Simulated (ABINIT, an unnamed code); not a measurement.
# Quasiparticle gap of AlBiO3 (R3c) in ABINIT

Aim: the G0W0 gap of AlBiO3 (R3c) on LDA, step by step.

Main program and level: ABINIT 10.8.3; LDA and many-body steps on it, plane waves.

## Step 1: The structure

It takes space group R3c (No. 161, trigonal). Conventional cell: a = 5.415 Å, b = 5.415 Å, c = 13.429 Å, α = 90.00°, β = 90.00°, γ = 120.00°. Nearest to Al lie 6 O at 1.90 to 2.00 Å. Bi has 6 O at 2.35 to 2.48 Å nearest. O has 2 Al at 1.90 to 2.00 Å and 2 Bi at 2.35 to 2.48 Å nearest. Farther neighbours and most contacts between anions are not listed.

As a file:

```cif
data_structure
_symmetry_space_group_name_H-M 'P 1'
_symmetry_Int_Tables_number 1
_cell_length_a 5.4600
_cell_length_b 5.4600
_cell_length_c 5.4600
_cell_angle_alpha 59.457
_cell_angle_beta 59.457
_cell_angle_gamma 59.457
_cell_volume 113.68
loop_
_atom_site_label
_atom_site_type_symbol
_atom_site_fract_x
_atom_site_fract_y
_atom_site_fract_z
_atom_site_occupancy
Al1 Al 0.27861 0.27861 0.27861 1
Al2 Al 0.77861 0.77861 0.77861 1
Bi3 Bi 0.00558 0.00558 0.00558 1
Bi4 Bi 0.50558 0.50558 0.50558 1
O5 O 0.54987 0.08438 0.98505 1
O6 O 0.04987 0.48505 0.58438 1
O7 O 0.98505 0.54987 0.08438 1
O8 O 0.48505 0.58438 0.04987 1
O9 O 0.58438 0.04987 0.48505 1
O10 O 0.08438 0.98505 0.54987 1
```

The cell and positions are those that the Materials Project relaxed with its own functionals (PBE, PBE+U or r2SCAN), kept fixed. Spin-orbit coupling is left out unless a step names it.

## Step 2: Ground state

This step: ABINIT 10.8.3; DFT, LDA, plane waves, norm-conserving pseudopotentials.

The ground-state density comes first.

File run.abi:

```
acell 3*1.0 Angstrom
rprim 
  2.707567034593 1.563214556293 4.476274562592
  -2.707567034593 1.563214556293 4.476274562592
  0.000000000000 -3.126429112520 4.476274562616
ntypat 3
znucl 13 83 8
natom 10
typat 1 1 2 2 3 3 3 3 3 3
xred 
  0.278610000000 0.278610000000 0.278610000000
  0.778610000000 0.778610000000 0.778610000000
  0.005585000000 0.005585000000 0.005585000000
  0.505585000000 0.505585000000 0.505585000000
  0.549875000000 0.084381000000 0.985051000000
  0.049875000000 0.485051000000 0.584381000000
  0.985051000000 0.549875000000 0.084381000000
  0.485051000000 0.584381000000 0.049875000000
  0.584381000000 0.049875000000 0.485051000000
  0.084381000000 0.985051000000 0.549875000000
pp_dirpath "pseudos"
pseudos "Al.upf, Bi.upf, O.upf"
ecut 42
ngkpt 6 6 6
nshiftk 1
shiftk 0 0 0
kptopt 1
chksymbreak 0
nband 53
occopt 1
tolvrs 1e-10
nstep 60
prtwf 0
optforces 0
optstress 0
indata_prefix "in"
outdata_prefix "out"
tmpdata_prefix "tmp"
```

Run with:

```bash
$ OMP_NUM_THREADS=1 mpirun -n 4 abinit run.abi > log
```

Numbers of over 12 decimals in the logs are rounded to 6 here.

Log:

```text
.Version 10.8.3 of ABINIT. v10.8.2 released Aug 2026.

 Symmetries : space group R3 c (#161); Bravais hR (rhombohedral)
================================================================================
 Values of the parameters that define the memory need of the present run
     intxc =       0    ionmov =       0      iscf =       7    lmnmax =       6
     lnmax =       6     mgfft =      64  mpssoang =       3    mqgrid =    3001
     natom =      10  nloc_mem =       1    nspden =       1   nspinor =       1
    nsppol =       1      nsym =       6    n1xccc =    2501    ntypat =       3
    occopt =       1   xclevel =       1
-    mband =          53        mffmem =           1         mkmem =           8
       mpw =       10002          nfft =      262144          nkpt =          32
================================================================================
  Rough estimation (10% accuracy) of disk space for files :
================================================================================

--------------------------------------------------------------------------------
------------- Echo of variables that govern the present computation ------------
--------------------------------------------------------------------------------
 -outvars: echo values of preprocessed input variables --------
            acell      1.8897261259E+00  1.8897261259E+00  1.8897261259E+00 Bohr

      chksymbreak           0
             ecut      4.20000000E+01 Hartree
-          fftalg         312

              ixc       -1012
              kpt      0.00000000E+00  0.00000000E+00  0.00000000E+00
                       1.66666667E-01  0.00000000E+00  0.00000000E+00
                       3.33333333E-01  0.00000000E+00  0.00000000E+00
                       5.00000000E-01  0.00000000E+00  0.00000000E+00
                       1.66666667E-01  1.66666667E-01  0.00000000E+00
                       3.33333333E-01  1.66666667E-01  0.00000000E+00
                       5.00000000E-01  1.66666667E-01  0.00000000E+00
                      -3.33333333E-01  1.66666667E-01  0.00000000E+00
                      -1.66666667E-01  1.66666667E-01  0.00000000E+00
   [... 21 further rows ...]
                      -3.33333333E-01  5.00000000E-01  3.33333333E-01
                       5.00000000E-01  5.00000000E-01  5.00000000E-01
         kptrlatt        6    0    0      0    6    0      0    0    6
          kptrlen      6.13987220E+01
P           mkmem           8
            natom          10
            nband          53
            ngfft          64      64      64
             nkpt          32
            nstep          60
             nsym           6
           ntypat           3
              occ      2.000000  2.000000  2.000000  2.000000  2.000000  2.000000
                       2.000000  2.000000  2.000000  2.000000  2.000000  2.000000
                       2.000000  2.000000  2.000000  2.000000  2.000000  2.000000
                       2.000000  2.000000  2.000000  2.000000  2.000000  2.000000
                       2.000000  2.000000  2.000000  2.000000  2.000000  2.000000
                       2.000000  2.000000  2.000000  2.000000  2.000000  2.000000
                       2.000000  2.000000  2.000000  2.000000  2.000000  2.000000
                       2.000000  2.000000  0.000000  0.000000  0.000000  0.000000
                       0.000000  0.000000  0.000000  0.000000  0.000000
        optforces           0
        optstress           0
            prtwf           0
            rprim      2.7075670346E+00  1.5632145563E+00  4.4762745626E+00
[...]
spgroup         161

           tolvrs      1.00000000E-10

             xred      2.7861000000E-01  2.7861000000E-01  2.7861000000E-01
[...]
znucl       13.00000   83.00000    8.00000

================================================================================

 chkinp: Checking input parameters for consistency.

================================================================================
== DATASET  1 ==================================================================
-   mpi_nproc: 4, omp_nthreads: 1 (-1 if OMP is not activated)

--- !DatasetInfo
iteration_state: {dtset: 1, }
dimensions: {natom: 10, nkpt: 32, mband: 53, nsppol: 1, nspinor: 1, nspden: 1, mpw: 10002, }
cutoff_energies: {ecut:  42.0, pawecutdg:  -1.0, }
electrons: {nelect:   8.80000000E+01, charge:   0.00000000E+00, occopt:   1.00000000E+00, tsmear:   1.00000000E-02, }

 Real(R)+Recip(G) space primitive vectors, cartesian coordinates (Bohr,Bohr^-1):
 R(1)=  5.1165602  2.9540474  8.4589330  G(1)=  0.0977219  0.0564198  0.0394061
 R(2)= -5.1165602  2.9540474  8.4589330  G(2)= -0.0977219  0.0564198  0.0394061
 R(3)=  0.0000000 -5.9080948  8.4589330  G(3)=  0.0000000 -0.1128395  0.0394061
 Unit cell volume ucvol=  7.6711836E+02 bohr^3
 Angles (23,13,12)=  5.94571024E+01  5.94571024E+01  5.94571024E+01 degrees

 getcut: wavevector=  0.0000  0.0000  0.0000  ngfft=  64  64  64
         ecut(hartree)=     42.000   => boxcut(ratio)=   2.12632

--- Pseudopotential description ------------------------------------------------
- Al Generated using ONCVPSP code by D. R. Hamann
- 13.00000   3.00000  180309                  znucl, zion, pspdat
12 -1012 2 -1 1854                            pspcod,pspxc,lmax,lloc,mmax
[...]
12 -1012 2 -1 926                             pspcod,pspxc,lmax,lloc,mmax
     nproj     2     2     1
  pspatm : epsatm=    6.24525921
         --- l  ekb(1:nproj) -->
[...]
2   -1.033686
 pspatm: atomic psp has been read  and splines computed

   8.41508666E+03                                ecore*ucvol(ha*bohr**3)
--------------------------------------------------------------------------------

_setup2: Arith. and geom. avg. npw (full set) are    9973.495    9973.484

================================================================================

--- !BeginCycle
iteration_state: {dtset: 1, }
solver: {iscf: 7, nstep: 60, nline: 4, wfoptalg: 0, }
tolerances: {tolvrs: 1.00E-10, }

     iter   Etot(hartree)      deltaE(h)  residm     vres2
 ETOT  1  -567.43387731859    -5.674E+02 1.795E-01 4.724E+03
 ETOT  2  -567.68152803690    -2.477E-01 8.330E-02 4.032E+03
 ETOT  3  -568.52490841376    -8.434E-01 2.074E-02 2.425E+02
 ETOT  4  -568.55458929271    -2.968E-02 5.356E-03 2.224E+01
 ETOT  5  -568.55705892251    -2.470E-03 4.662E-03 2.514E+00
 ETOT  6  -568.55744530655    -3.864E-04 2.223E-03 1.491E-02
 ETOT  7  -568.55744702491    -1.718E-06 1.375E-03 1.797E-04
 ETOT  8  -568.55744705668    -3.177E-08 7.080E-04 2.424E-05
 ETOT  9  -568.55744705976    -3.074E-09 8.267E-04 1.382E-07
 ETOT 10  -568.55744705979    -3.786E-11 4.307E-04 2.573E-09
 ETOT 11  -568.55744705980    -2.615E-12 5.183E-04 5.128E-11

 At SCF step   11       vres2   =  5.13E-11 < tolvrs=  1.00E-10 =>converged.

--- !ResultsGS
iteration_state: {dtset: 1, }
comment   : Summary of ground state results
lattice_vectors:
- [  5.1165602,   2.9540474,   8.4589330, ]
- [ -5.1165602,   2.9540474,   8.4589330, ]
- [  0.0000000,  -5.9080948,   8.4589330, ]
lattice_lengths: [  10.31790,   10.31790,   10.31790, ]
lattice_angles: [ 59.457,  59.457,  59.457, ] # degrees, (23, 13, 12)
lattice_volume:   7.6711836E+02
convergence: {deltae: -2.615E-12, res2:  5.128E-11, residm:  5.183E-04, diffor:  0.000E+00, }
etotal    :  -5.68557447E+02
entropy   :   0.00000000E+00
fermie    :   2.87561273E-01
cartesian_stress_tensor: null
pressure_GPa: null
xred      :
- [  2.7861E-01,   2.7861E-01,   2.7861E-01, Al]
- [  7.7861E-01,   7.7861E-01,   7.7861E-01, Al]
- [  5.5850E-03,   5.5850E-03,   5.5850E-03, Bi]
- [  5.0558E-01,   5.0558E-01,   5.0558E-01, Bi]
- [  5.4988E-01,   8.4381E-02,   9.8505E-01,  O]
- [  4.9875E-02,   4.8505E-01,   5.8438E-01,  O]
- [  9.8505E-01,   5.4988E-01,   8.4381E-02,  O]
- [  4.8505E-01,   5.8438E-01,   4.9875E-02,  O]
- [  5.8438E-01,   4.9875E-02,   4.8505E-01,  O]
- [  8.4381E-02,   9.8505E-01,   5.4988E-01,  O]
cartesian_forces: null
force_length_stats: {min: null, max: null, mean: null, }

 Integrated electronic density in atomic spheres:
 ------------------------------------------------
 Atom  Sphere_radius  Integrated_density
[...]
================================================================================

 ----iterations are completed or convergence reached----

 Mean square residual over all n,k,spin=   14.093E-07; max=  51.826E-05
 reduced coordinates (array xred) for   10 atoms
[...]
0.049875000000      0.485051000000      0.584381000000
       0.985051000000      0.549875000000      0.084381000000
       0.485051000000      0.584381000000      0.049875000000
       0.584381000000      0.049875000000      0.485051000000
       0.084381000000      0.985051000000      0.549875000000
 rms dE/dt=  0.0000E+00; max dE/dt=  0.0000E+00; dE/dt below (all hartree)
    1       0.000000000000      0.000000000000      0.000000000000
    2       0.000000000000      0.000000000000      0.000000000000
    3       0.000000000000      0.000000000000      0.000000000000
    4       0.000000000000      0.000000000000      0.000000000000
    5       0.000000000000      0.000000000000      0.000000000000
    6       0.000000000000      0.000000000000      0.000000000000
    7       0.000000000000      0.000000000000      0.000000000000
    8       0.000000000000      0.000000000000      0.000000000000
    9       0.000000000000      0.000000000000      0.000000000000
   10       0.000000000000      0.000000000000      0.000000000000

 cartesian coordinates (angstrom) at end:
[...]
6     -1.178268    -0.990822     5.010325
    7      1.178268     2.135607     7.248463
    8     -0.268943     1.515821     5.010325
    9      1.447211    -0.524999     5.010325
   10     -2.438624    -0.047394     7.248463
 length scales=  1.889726125908  1.889726125908  1.889726125908 bohr
              =  1.000000000000  1.000000000000  1.000000000000 angstroms
 prteigrs : about to open file out_EIG
 Fermi (or HOMO) energy (hartree) =   0.28756   Average Vxc (hartree)=  -0.44857
 Eigenvalues (hartree) for nkpt=  32  k points:
 kpt#   1, nband= 53, wtk=  0.00463, kpt=  0.0000  0.0000  0.0000 (reduced coord)
  -5.31661   -5.31661   -3.03621   -3.03621   -3.03620   -3.03620   -3.03553   -3.03552
  -0.51582   -0.51582   -0.51409   -0.51350   -0.51350   -0.51058   -0.51058   -0.51034
  -0.50889   -0.50889   -0.40198   -0.31978   -0.31459   -0.31459   -0.29645   -0.29645
  -0.06027   -0.01419    0.01502    0.07813    0.07813    0.09249    0.09554    0.09554
   0.11429    0.22235    0.22235    0.23152    0.23152    0.23996    0.24172    0.24172
   0.25227    0.27220    0.27220    0.27774    0.50758    0.50758    0.51661    0.52175
   0.52742    0.52742    0.53149    0.62449    0.62863
 prteigrs : prtvol=0 or 1, do not print more k-points.

--- !EnergyTerms
iteration_state     : {dtset: 1, }
comment             : Components of total free energy in Hartree
kinetic             :  1.99517550436159E+02
hartree             :  1.49831859739990E+02
xc                  : -9.81703210079284E+01
Ewald energy        : -3.46748862590751E+02
psp_core            :  1.09697369933819E+01
local_psp           : -4.93693779440779E+02
non_local_psp       :  9.73636881013209E+00
total_energy        : -5.68557447059796E+02
total_energy_eV     : -1.54712362949730E+04
band_energy         : -6.53765389457982E+01

== END DATASET(S) ==============================================================
================================================================================

 -outvars: echo values of variables after computation  --------
           etotal     -5.6855744706E+02
            nband          53
             nkpt          32
          spgroup         161
 [... the other variables as echoed above ...]

 Calculation completed.
```

Wall time 3.8 min (4 MPI ranks of Arm Neoverse V1, shared host); peak memory 0.73 GiB; 15 min of CPU time.

This step gave:

- total energy: -15471.2363 eV
- gap: 2.829 eV
- k of the valence top: 0.5, 0.5, 0.1667
- k of the conduction bottom: 0.5, 0.5, 0
- least direct gap: 2.979 eV

The gap is indirect, with the least direct gap 0.15 eV higher.

(Continued in part 2 of 3.)

[Paths, hosts, dates, memory and timing lines, banners, echoed tables and standing remarks are left out of the program output.]

[Logs are printed without paths, hosts, clocks, repeated set-up lines and the standing remarks that a program may print on its own settings, such as how far it seeks lower states.]

[Runs of the session that timed out or met a known fault of the program may be left out.]

[Hosts, paths, dates, database ids (printed as entryN), source tags and the programs' standing remarks are cut or masked in the printed files.]

[G0W0 gaps are taken among the corrected bands and points alone; a level outside them can change the order at an edge.]

[Where the unnamed code stands beside ABINIT at settings called matched, ABINIT's density can come from a denser mesh and the files from another edition; pairs whose starting gaps differed by over 0.03 eV were left out, so agreement reads better than it is.]
